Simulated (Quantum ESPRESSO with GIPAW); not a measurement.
# From a shielding tensor to span, skew and asymmetry: 31P in P2O5

A GIPAW calculation (PBEsol, plane-wave PAW, Quantum ESPRESSO with GIPAW in a patched development version; no macroscopic shape term) gives this shielding tensor, in ppm and Cartesian axes, for one P site of P2O5 (atom 1; PO4, Q3; site symmetry 1):

```
    299.72       26.21     -115.16
     21.91      245.82      -60.91
   -109.33      -49.06      425.82
```

The cell is the Fdd2 form of a database entry, atoms relaxed, static and at 0 K.

**Task.** Find the isotropic shielding, the principal values, span and skew, and the reduced anisotropy and asymmetry.

1. The isotropic value is a third of the trace: (299.72 + 245.82 + 425.82) / 3 = 323.8 ppm.

2. Line positions depend to first order on the symmetric part alone, (σ + σᵀ)/2. The antisymmetric part, at most 5.9 ppm here, drops out. Less the isotropic value, the symmetric part is

```
    -24.07       24.06     -112.24
     24.06      -77.97      -54.98
   -112.24      -54.98      102.03
```

3. For this traceless matrix D, let p = tr(D²)/6 = 8245 and q = det(D)/2 = 742218. With φ = arccos(q / p^(3/2)) / 3 = 2.51°, the eigenvalues are 2√p cos(φ + 120°·m): 181.4, -83.8 and -97.6. So σ11 = 226.2, σ22 = 240.0 and σ33 = 505.2 ppm.

4. Span Ω = σ33 − σ11 = 279.0 ppm. Skew κ = 3(σ_iso − σ22)/Ω = 0.90.

5. In the Haeberlen order, zz is the value farthest from σ_iso (505.2), yy the nearest (240.0). The reduced anisotropy is σ_zz − σ_iso = 181.4 ppm and η = (σ_yy − σ_xx)/(σ_zz − σ_iso) = 0.08.

6. From the shielding alone, a static powder pattern of a rigid site is 279.0 ppm wide, with its peak 265.3 ppm from the most shielded edge.

Wall times in the study that this comes from, which may hold more runs than are used here (PBEsol, P2O5, 14 atoms, k-mesh 5×5×5, cutoff 55 Ry), all on 4 MPI ranks of Arm Neoverse V2, shared host:

| program | run | wall time |
| --- | --- | --- |
| Quantum ESPRESSO's pw.x | SCF | 10 min |
| Quantum ESPRESSO's gipaw.x | NMR shieldings | 45 min |

Each time is that of one step. Some steps read the files of earlier runs, which need not all be listed here.

[Banner, clock, file and message-heading lines were taken out of the pw.x and gipaw.x logs.]

[Logs are printed without paths, hosts, clocks, repeated set-up lines and the standing remarks that a program may print on its own settings, such as how far it seeks lower states.]

[Hosts, paths, dates, database ids (printed as entryN), source tags and the programs' standing remarks are cut or masked in the printed files.]

[This study's Quantum ESPRESSO runs used a patched development version (8.0dev).]
